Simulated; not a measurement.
# In2Se3 (layers cut from the bulk crystal): band gap by G0W0 on PBE, part 2 of 2

How far does one-shot GW move the PBE gap of In2Se3 (layers cut from the bulk crystal)?

PBE, then G0W0 on it, plane waves, PAW. Known limits of the many-body steps: finite bands, screening cutoff and k mesh; no spin-orbit coupling in G0W0; d shells not analysed; screening cutoff under 40 eV in some runs; crude mesh.

So far. Step 2 (Relaxing the structure): The program's warnings for this run: band table not solved further. Step 3 (Bands along the symmetry lines): Over mesh and path the gap is 0.463 eV, from k = (0.150, 0.000, 0.000) to k = (0.500, 0.000, 0.000). The least direct gap found is 0.689 eV, at k = (0.500, 0.000, 0.000). The program's warnings for this run: xc potential rough in thin density.

### 4. One-shot GW

G0W0 replaces the xc potential by a self-energy built once from the orbitals of the start. Levels are corrected in the window of bands that the input names, at points of the mesh.

This step: G0W0 on PBE, plane waves, PAW.

File input.yaml:

```yaml
crystal:
  lattice:
    - [3.964323945, 0.0008273117, 0.0]
    - [-1.9830464137, 3.4329536581, 0.0]
    - [0.0, 0.0, 36.1]
  atoms:
    - { symbol: Se, position: [0.3359206535, 0.6692659313, 0.4108861016] }
    - { symbol: In, position: [0.669242487, 0.335924984, 0.4484169093] }
    - { symbol: Se, position: [0.002670878, 0.002662688, 0.5] }
    - { symbol: In, position: [0.336099269, 0.669400392, 0.5515830907] }
    - { symbol: Se, position: [0.6694211025, 0.3360594447, 0.5891138984] }
  periodic: [true, true, false]
kpoints:
  mp_grid: { grid: [6, 6, 1] }
hamiltonian:
  xc: pbe
scf:
  occupations: { method: fixed }
  convergence: { dr2_threshold: 1.0e-10 }
gw:
  n_empty_bands: 798
  ecut_chi: 80.0
  qp_bands: [v2, c2]
  qp_kpoints: band_edges
  screening: { model: contour_deformation }
```

The run is started by

```sh
$ dft run input.yaml --threads 3 --pin off --max-ram 92160MiB --backend cuda --events-out ev --progress --plain --runs-dir out --devices 1 --max-vram 13GiB  # rebuilt from the run's record
```

Numbers of over 12 decimals in the logs are rounded to 6 here.

What it wrote:

```text
GPUs: using 1 of 1 available (devices: 1).
[...]
GPU FFT provider: cuFFT
GPU libraries: cuBLAS 13.8.2, cuFFT 12.4.0, cuSOLVER 12.3.4
Crystal: 5 atoms, lattice volume = 491.356 Å³
Basis set: ecut = 420 eV, 9721 PW (Γ)
Bands: 45, of which v1, the nominal top of the filled ones, is band 37 counted from 1 (36 counted from 0)
Symmetry: 2 space group operations
[...]
k-points: 20 of 36
[...]
GPU buffer pool allocated for 177147 grid points (all kernels)
[...]
SCF iter   1: F=—  HF=-27605.298367 eV  |F-HF|=—  |Δ(HF+E_count)|=         —  Δρ=6.55e-4  dr2=2.80e-3  ethr=1.77e-3  ⟨swp⟩=6.8  Hψ=3411  notcnv=0  defer=120
[...]
SCF iter  10: F=-27605.296869 eV  HF=-27605.296869 eV  |F-HF|=2.55e-11  |Δ(HF+E_count)|=  4.37e-11  Δρ=3.30e-8  dr2=6.31e-12  ethr=1.00e-12  ⟨swp⟩=3.0  Hψ=2096  notcnv=0
SCF 1 converged in 10 iterations: F = -27605.296869 eV  dr2 = 6.31e-12
[...]
the band table was solved once the SCF had ended and its energy, with any forces and stress, was formed, with the checks that follow a solve (4605 applications of the Hamiltonian). They found nothing against the state; the energy, forces and stress were not computed again (output.eigenvalues in the input reference)
[...]
G₀W₀ screening: q 1/20
[... further progress lines ...]
[...]
SCF converged after 10 iterations
Free energy (F): -27605.296869 eV
[...]
Internal energy: -27605.296869 eV  (E = F + TS)
E sigma→0 (E₀):  -27605.296869 eV
Fermi energy:    -6.157001 eV
[...]
--- Band table (eV; the first three rows and the last of 20) ---
  k-point 0: bands = [... 33 lower, -6.2915, -6.2911, -6.1994, -6.1989, -4.6428, -3.3209, -2.8535, -0.9567 (-0.9567°), ... 4 higher]
  k-point 1: bands = [... 33 lower, -7.0990, -6.6508, -6.5838, -6.1570, -3.6658, -3.3724, -1.8351, -0.9400 (-0.9400°), ... 4 higher]
  k-point 2: bands = [... 33 lower, -7.5167, -7.1035, -6.5181, -6.2919, -5.0493, -3.1065, -2.0783, -0.4147 (-0.4147°), ... 4 higher]
  k-point 19: bands = [... 33 lower, -7.9545, -7.3300, -6.4663, -6.3777, -5.6890, -3.3601, -2.2095, -0.6077, ... 4 higher]
  ° read free of the cell's end (the report's vacuum.weakly_bound_levels)
--- G₀W₀: contour deformation, 8 samples at zero and on the imaginary axis and 2 off it, 36 q-points, 798 empty bands' worth ---
  eigenvalues of the whole cell's RPA ε∞ on this k-mesh (on a slab, of 1 + 4πα/V) = 1.2234, 4.8714, 4.8717; static W/v taken at q = 0 is 0.395470
  gw.qp_kpoints: band_edges: 20 of 20 stored k-points solved, in 1 pass; an edge of the gap read off the rows below is read off those points alone
    ik  band        ε_KS         Σx   Σc(E_QP)       V_xc       Z   E_QP_lin       E_QP  E_QP is
     0    36     -6.1994   -18.0154     1.8041   -15.7962  0.6843    -6.6499    -6.6145  root
     0    37     -6.1989   -18.0156     1.8039   -15.7966  0.6844    -6.6493    -6.6139  root
     0    38     -4.6428   -11.0108    -2.7441   -14.0185  0.7137    -4.3712    -4.3791  root
     0    39     -3.3209   -10.0309    -3.6458   -14.0670  0.7188    -2.9070    -2.9306  root
     1    36     -6.5838   -17.5769     1.9501   -15.1922  0.6745    -7.0605    -7.0185  root
     1    37     -6.1570   -17.8259     1.7619   -15.6606  0.6862    -6.5915    -6.5603  root
     1    38     -3.6658   -11.4004    -3.2611   -15.0002  0.7006    -3.3119    -3.3270  root
     1    39     -3.3724   -10.3144    -3.6278   -14.2886  0.7053    -3.0107    -3.0261  root
     2    36     -6.5181   -17.2113     2.0148   -14.7591  0.6720    -6.9942    -6.9556  root
     2    37     -6.2919   -17.7604     1.8061   -15.5410  0.6844    -6.7352    -6.7053  root
     2    38     -5.0493   -10.2239    -2.9391   -13.3838  0.7132    -4.8234    -4.8285  root
     2    39     -3.1065   -10.3900    -3.8373   -14.6068  0.6972    -2.7056    -2.7270  root
     3    36     -6.4664   -17.3699     1.9997   -14.9346  0.6724    -6.9399    -6.9019  root
     3    37     -6.3776   -17.7533     1.8369   -15.4985  0.6824    -6.8262    -6.7955  root
     3    38     -5.6889   -10.5577    -2.5303   -13.2554  0.7112    -5.5189    -5.5215  root
     3    39     -3.3600    -9.7523    -3.7867   -13.8885  0.7034    -2.9925    -3.0105  root
     4    36     -6.5842   -17.5768     1.9501   -15.1920  0.6745    -7.0608    -7.0189  root
     4    37     -6.1572   -17.8254     1.7620   -15.6600  0.6862    -6.5918    -6.5606  root
     4    38     -3.6650   -11.4004    -3.2613   -15.0006  0.7006    -3.3111    -3.3262  root
     4    39     -3.3731   -10.3146    -3.6277   -14.2885  0.7053    -3.0114    -3.0268  root
     5    36     -6.9018   -17.0643     2.0484   -14.5754  0.6688    -7.3811    -7.3423  root
     5    37     -6.3473   -17.3410     1.9167   -14.9974  0.6785    -6.8085    -6.7741  root
     5    38     -3.7912   -11.2013    -3.3167   -14.8259  0.6984    -3.4712    -3.4834  root
     5    39     -3.2132   -11.0020    -3.7070   -15.0842  0.6954    -2.8175    -2.8380  root
     6    36     -7.0577   -16.7594     2.0820   -14.2400  0.6706    -7.5403    -7.4950  root
     6    37     -6.4504   -17.4668     1.9426   -15.0942  0.6765    -6.9159    -6.8803  root
     6    38     -4.5935   -11.0381    -2.9058   -14.1946  0.7062    -4.3358    -4.3428  root
     6    39     -3.1855   -10.6502    -3.7430   -14.7531  0.6924    -2.8072    -2.8257  root
     7    36     -7.0575   -16.7594     2.0820   -14.2400  0.6706    -7.5401    -7.4948  root
     7    37     -6.4505   -17.4667     1.9427   -15.0941  0.6765    -6.9160    -6.8804  root
     7    38     -4.5933   -11.0375    -2.9061   -14.1943  0.7062    -4.3356    -4.3426  root
     7    39     -3.1855   -10.6508    -3.7430   -14.7537  0.6925    -2.8071    -2.8256  root
     8    36     -6.9017   -17.0642     2.0484   -14.5752  0.6688    -7.3811    -7.3422  root
     8    37     -6.3473   -17.3409     1.9168   -14.9973  0.6785    -6.8085    -6.7741  root
     8    38     -3.7905   -11.2009    -3.3171   -14.8259  0.6984    -3.4704    -3.4826  root
     8    39     -3.2136   -11.0024    -3.7068   -15.0843  0.6954    -2.8179    -2.8384  root
     9    36     -6.5839   -17.5769     1.9501   -15.1922  0.6745    -7.0605    -7.0186  root
     9    37     -6.1571   -17.8257     1.7619   -15.6604  0.6862    -6.5916    -6.5604  root
     9    38     -3.6656   -11.4004    -3.2612   -15.0003  0.7006    -3.3116    -3.3268  root
     9    39     -3.3726   -10.3145    -3.6278   -14.2886  0.7053    -3.0109    -3.0263  root
[...]
17    36     -7.0576   -16.7592     2.0820   -14.2399  0.6706    -7.5402    -7.4950  root
    17    37     -6.4502   -17.4671     1.9425   -15.0947  0.6765    -6.9156    -6.8801  root
    17    38     -4.5942   -11.0380    -2.9055   -14.1941  0.7062    -4.3366    -4.3436  root
    17    39     -3.1854   -10.6500    -3.7431   -14.7530  0.6925    -2.8070    -2.8255  root
    18    36     -7.0577   -16.7593     2.0820   -14.2400  0.6706    -7.5403    -7.4950  root
    18    37     -6.4503   -17.4669     1.9426   -15.0944  0.6765    -6.9158    -6.8802  root
    18    38     -4.5937   -11.0382    -2.9057   -14.1945  0.7062    -4.3361    -4.3431  root
    18    39     -3.1855   -10.6500    -3.7431   -14.7530  0.6925    -2.8071    -2.8256  root
    19    36     -6.4663   -17.3700     1.9996   -14.9348  0.6724    -6.9398    -6.9019  root
    19    37     -6.3777   -17.7532     1.8370   -15.4983  0.6824    -6.8262    -6.7956  root
    19    38     -5.6890   -10.5577    -2.5302   -13.2553  0.7112    -5.5190    -5.5216  root
    19    39     -3.3601    -9.7522    -3.7867   -13.8884  0.7034    -2.9926    -3.0106  root
```

It took 4.3 min on 1 × NVIDIA H100 80GB HBM3 (shared by 6 runs) with 3 threads of AMD EPYC 7R13 (Zen 3), shared host; peak memory 6.3 GiB.

Numbers from this step:

```yaml
bands_summed: 835
plane_waves_in_the_screening_matrix: 767
q_points_in_the_mesh: 36
g0w0_gap_over_the_corrected_points: 1.038 eV
k_of_the_valence_top: 0, 0.1667, 0
k_of_the_conduction_bottom: -0.5, 0, 0
starting_gap_on_the_mesh: 0.4677 eV
z_at_the_valence_top: 0.6862
z_at_the_conduction_bottom: 0.7112
least_direct_g0w0_gap_over_the_corrected_points: 1.274 eV
```

Over all 20 irreducible mesh points the G0W0 gap is 1.038 eV, from k = (0.000, 0.167, 0.000) to k = (-0.500, 0.000, 0.000). The PBE gap of this run on the mesh is 0.468 eV. The two states that bound the G0W0 gap lie that far apart at the start, so the correction of the gap is 1.038 − 0.468 = +0.570 eV.

Labels follow the order of the start: v1 is the top filled band, c1 the lowest empty one; levels that stay degenerate share a row, the window can cut a multiplet, doubted levels are not marked in this list, bands outside the window were not corrected, and the list may be a part of the corrected levels. Levels before and after the correction, in eV, zero at the valence-band top of each column:

```csv
,conduction bottom,valence top
Kohn-Sham,0.47,0.00
G0W0,1.04,0.00
```

```csv
,level,occupation,energy (eV)
Kohn-Sham,(0 0.167 0) v2,2,-0.427
Kohn-Sham,(0 0.167 0) v1,2,0.000
Kohn-Sham,(0 0.167 0) c1,0,2.491
Kohn-Sham,(0 0.167 0) c2,0,2.785
Kohn-Sham,(-0.5 0 0) v2,2,-0.309
Kohn-Sham,(-0.5 0 0) v1,2,-0.221
Kohn-Sham,(-0.5 0 0) c1,0,0.468
Kohn-Sham,(-0.5 0 0) c2,0,2.797
G0W0,(0 0.167 0) v2,2,-0.458
G0W0,(0 0.167 0) v1,2,0.000
G0W0,(0 0.167 0) c1,0,3.233
G0W0,(0 0.167 0) c2,0,3.534
G0W0,(-0.5 0 0) v2,2,-0.341
G0W0,(-0.5 0 0) v1,2,-0.236
G0W0,(-0.5 0 0) c1,0,1.038
G0W0,(-0.5 0 0) c2,0,3.549
```

The parts of the quasiparticle energy for the two states that bound the G0W0 gap, in eV on the run's own scale (QP = start + Σx + Σc − Vxc, with Σc at the quasiparticle energy):

```csv
edge,k,band,start,Σx,Σc,Vxc,Z,QP
valence top,"(0.000, 0.167, 0.000)",37,−6.157,−17.826,1.762,−15.661,0.686,−6.560
conduction bottom,"(-0.500, 0.000, 0.000)",38,−5.689,−10.558,−2.530,−13.255,0.711,−5.522
```

### 5. Spin-orbit coupling in PBE

This run has two-component orbitals with spin-orbit coupling.

This step: DFT, PBE with spin-orbit coupling, plane waves, PAW.

input.yaml, the sections that differ from step 4:

```yaml
kpoints:
  mp_grid: { grid: [6, 6, 1] }
  band_path:
    path:
      - [0, 0, 0]
      - [0.5, 0, 0]
      - [0.3333333333333, 0.3333333333333, 0]
      - [0, 0, 0]
    npoints: 10
scf:
  occupations: { method: fermi_dirac, width: 0.02 }
  n_extra_bands: 10
magnetization:
  noncollinear: true
  spin_orbit: true
output:
  eigenvalues: true
  forces: true
  stress: true
# crystal, hamiltonian: as in step 4
# gw: removed
```

What it wrote:

```text
[...]
GPUs: using 1 of 1 available (devices: 1).
[...]
non-collinear run that drives no moment, with spin-orbit: no starting moment large enough to seed its density (crystal.atoms[].spin), no starting occupations that ask for one, no magnetisation constraint and no magnetic field, so the semilocal B_xc is pinned to zero
[...]
GPU FFT provider: cuFFT
GPU libraries: cuBLAS 13.8.2, cuFFT 12.4.0, cuSOLVER 12.3.4
Crystal: 5 atoms, lattice volume = 491.356 Å³
Basis set: ecut = 420 eV, 9721 PW (Γ), exchange–correlation on 54×54×486 points (8 copies of the dense FFT grid, shifted against one another)
Bands: 84, of which v1, the nominal top of the filled ones, is band 74 counted from 1 (73 counted from 0)
Symmetry: 2 space group operations + 2 with time reversal
[...]
k-points: 20 of 36
Projection manifold: j_resolved (fully-relativistic pseudo-atomic orbitals)
[...]
GPU buffer pool allocated for 177147 grid points (all kernels)
[...]
SCF iter   1: F=—  HF=-27610.358846 eV  |F-HF|=—  |Δ(HF+E_count)|=         —  Δρ=1.71e-2  dr2=2.60e0  dr2_m=0.00e0 (ungated)  ethr=3.10e-3  |M|=0.00e0 ∫|m|=0.00e0 μB  |m|>n=0.0e0 m-floor=0.0e0 τ_xc=0.0e0  β_m=0.30  ⟨swp⟩=12.7  Hψ=5494  notcnv=0
[...]
spin=Noncollinear: Resta preconditioning applied to the charge; magnetization (m_x, m_y, m_z) channels mix plain (no charge-response kernel on spin).
[...]
SCF converged after 9 iterations
Magnetization: |M| = 0.0000 μB,  M = (+0.0000, +0.0000, +0.0000) μB
Absolute magnetization: 0.0000 μB (∫|m|)
  site 0: m = (+0.0000, +0.0000, +0.0000) μB, |m| = 0.0000 μB  (R = 1.10 Å)
  site 1: m = (+0.0000, +0.0000, +0.0000) μB, |m| = 0.0000 μB  (R = 1.10 Å)
  site 2: m = (+0.0000, +0.0000, +0.0000) μB, |m| = 0.0000 μB  (R = 1.22 Å)
  site 3: m = (+0.0000, +0.0000, +0.0000) μB, |m| = 0.0000 μB  (R = 1.10 Å)
  site 4: m = (+0.0000, +0.0000, +0.0000) μB, |m| = 0.0000 μB  (R = 1.10 Å)
Free energy (F): -27609.633257 eV
[...]
Internal energy: -27609.633254 eV  (E = F + TS)
E sigma→0 (E₀):  -27609.633256 eV
Entropy (-TS):   -0.000003 eV (-0.001 meV/atom)
Fermi energy:    -5.880986 eV
[...]
--- Forces (eV/Å), atoms counted from 1 ---
  atom   1  Se     0.00008082     0.00009853    -0.10284902
  atom   2  In     0.00012344     0.00011642    -0.06430729
  atom   3  Se     0.00000000     0.00000000     0.00000000
  atom   4  In    -0.00012344    -0.00011642     0.06430729
  atom   5  Se    -0.00008082    -0.00009853     0.10284902
  max |Σ_I F_I| component: 1.36e-20 eV/Å
--- 2D stress c σ (N/m, compression-positive) ---
        1.710480       0.001172       0.000000
        0.001172       1.708225       0.000000
        0.000000       0.000000       0.000000
  P = ½ c Tr σ = 1.7094 N/m
--- Band table (eV; the first three rows and the last of 20) ---
  k-point 0: bands = [... 70 lower, -6.1447, -6.1447, -6.0622, -6.0622, -4.6266, -4.6266, -3.3142, -3.3142, ... 6 higher]
  k-point 1: bands = [... 70 lower, -6.5046, -6.5046, -6.1406, -6.1406, -3.6575, -3.6575, -3.3678, -3.3678, ... 6 higher]
  k-point 2: bands = [... 70 lower, -6.5540, -6.5540, -6.2446, -6.2446, -5.0436, -5.0436, -3.0977, -3.0977, ... 6 higher]
  k-point 19: bands = [... 70 lower, -6.5530, -6.5530, -6.2899, -6.2899, -5.6803, -5.6803, -3.3502, -3.3502, ... 6 higher]
```

Run time: 19 s. Hardware: 1 × NVIDIA H100 80GB HBM3 (shared by 6 runs) with 3 threads; peak memory 2 GiB.

This step gave:

| Quantity | Value |
| --- | --- |
| filled bands | 74 |
| gap | 0.3816 eV |
| valence top at | Γ |
| conduction bottom at | M |
| least direct gap | 0.6094 eV |
| cell height | 36.1 Å |
| thickness between outer atoms | 6.434 Å |
| ionisation potential (top face) | 6.062 eV |
| electron affinity (top face) | 5.681 eV |

Over mesh and path the gap is 0.382 eV, from k = Γ to k = (0.500, 0.000, 0.000). The least direct gap found is 0.609 eV, at k = (0.500, 0.000, 0.000). PBE+SOC against PBE: 0.382 − 0.463 = −0.081 eV. Mesh, set of files and cutoff are the same, but the valence top lies at another k point, so this need not be the shift of one pair of states.

### 6. Side by side

Each gap is the least one over the points named; times are wall times on shared hosts, not benchmarks. A G0W0 time includes the run's own self-consistent start. Rows marked * are further runs, not shown as steps, whose inputs differ from the G0W0 step on the same start in the columns given; solver thresholds can differ too. Rows marked ? have an edge level that the program doubts. Symmetry makes (0.500, 0.000, 0.000) and (-0.500, 0.000, 0.000) one point.

```csv
level,mesh,"files, cutoff","bands summed, screening",points,gap (eV),valence top,conduction bottom,least direct gap (eV),time
PBE,6×6×1,"soft_2 PAW, 420 eV",-,mesh and path,0.463,"(0.150, 0.000, 0.000)","(0.500, 0.000, 0.000)",0.689,14 s
PBE+SOC,6×6×1,"soft_2 PAW, 420 eV",-,mesh and path,0.382,Γ,"(0.500, 0.000, 0.000)",0.609,19 s
G0W0@PBE*?,6×6×1,"soft_2 PAW, 420 eV","168, 24 eV",all 20 irreducible mesh points,1.055,"(0.000, 0.167, 0.000)","(-0.500, 0.000, 0.000)",1.316,42 s
G0W0@PBE*,6×6×1,"soft_2 PAW, 420 eV","408, 48 eV",all 20 irreducible mesh points,1.011,"(0.000, 0.167, 0.000)","(-0.500, 0.000, 0.000)",1.256,2 min
G0W0@PBE,6×6×1,"soft_2 PAW, 420 eV","835, 80 eV",all 20 irreducible mesh points,1.038,"(0.000, 0.167, 0.000)","(-0.500, 0.000, 0.000)",1.274,4.3 min
G0W0@PBE*,3×3×1,"soft_2 PAW, 420 eV","408, 48 eV",all 5 irreducible mesh points,1.523,Γ,"(0.333, 0.000, 0.000)",1.560,19 s
```

### 7. Results

* PBE gap over mesh and path: 0.463 eV, from k = (0.150, 0.000, 0.000) to k = (0.500, 0.000, 0.000)
* G0W0@PBE gap over all 20 irreducible mesh points: 1.038 eV, from k = (0.000, 0.167, 0.000) to k = (-0.500, 0.000, 0.000)
* PBE+SOC gap over mesh and path: 0.382 eV
* GW settings: 6×6×1 mesh, 798 empty bands, screening to 80 eV
* known limits: finite bands, screening cutoff and k mesh; no spin-orbit coupling in G0W0; d shells not analysed; screening cutoff under 40 eV in some runs; crude mesh

**Reading.** Over all 20 irreducible mesh points the G0W0 gap is 1.038 eV, from k = (0.000, 0.167, 0.000) to k = (-0.500, 0.000, 0.000). The PBE gap of this run on the mesh is 0.468 eV. The two states that bound the G0W0 gap lie that far apart at the start, so the correction of the gap is 1.038 − 0.468 = +0.570 eV. The valence state moves by −6.560 − (−6.157) = −0.403 eV and the conduction state by −5.522 − (−5.689) = +0.167 eV, on the run's own scale; how far single levels stand from their limit in bands is not shown. Over mesh and path, PBE puts the valence top at k = (0.150, 0.000, 0.000), where no G0W0 correction was computed. The G0W0 gap over the whole zone is therefore not known from this run; at its settings it can only be equal to or under the 1.038 eV found, and no correction is carried over from another point. For the start itself the gap is 0.463 eV over mesh and path and 0.468 eV on the mesh of the G0W0 run. From 168 bands and 24 eV to 835 bands and 80 eV the gap moves by 1.038 − 1.055 = −0.017 eV (rung by rung 1.055, 1.011, 1.038 eV); bands and screening cutoff rise together, so their parts are not told apart. An edge row is in doubt in the run with 168 bands, so no limit is drawn and it is not known. With the 3×3×1 mesh in place of the 6×6×1 mesh and all else as in the G0W0@PBE row with 408 bands, the gap differs by 1.523 − 1.011 = +0.512 eV, and that of the start by 1.119 − 0.468 = +0.651 eV; an edge lies at another k point, so this need not be the shift of one pair of states. PBE+SOC against PBE: 0.382 − 0.463 = −0.081 eV. Mesh, set of files and cutoff are the same, but the valence top lies at another k point, so this need not be the shift of one pair of states. What spin-orbit coupling does to the G0W0 levels was not computed, so no sum with the G0W0 gap is formed. The G0W0 runs are scalar-relativistic. One-shot GW is known to converge slowly in bands for compounds with shallow d shells. The cell holds In; the filling of the d shell and its place against the gap were not analysed here. G0W0 is shown with one set of atomic data (soft_2 PAW), so the error from the files is not known here. A screening cutoff under 40 eV is crude: G0W0@PBE with 168 bands at 24 eV. The 3×3×1 mesh is crude for this cell: the images of its supercell lie only 12 Å apart.

[Paths, hosts, dates, memory and timing lines, banners, echoed tables and standing remarks are left out of the program output.]

[Logs are printed without paths, hosts, clocks, repeated set-up lines and the standing remarks that a program may print on its own settings, such as how far it seeks lower states.]

[Runs of the session that timed out or met a known fault of the program may be left out.]

[Cells called generated may have been cut or substituted from an entry of the Crystallography Open Database or the Materials Project.]

[Hosts, paths, dates, database ids (printed as entryN), source tags and the programs' standing remarks are cut or masked in the printed files.]
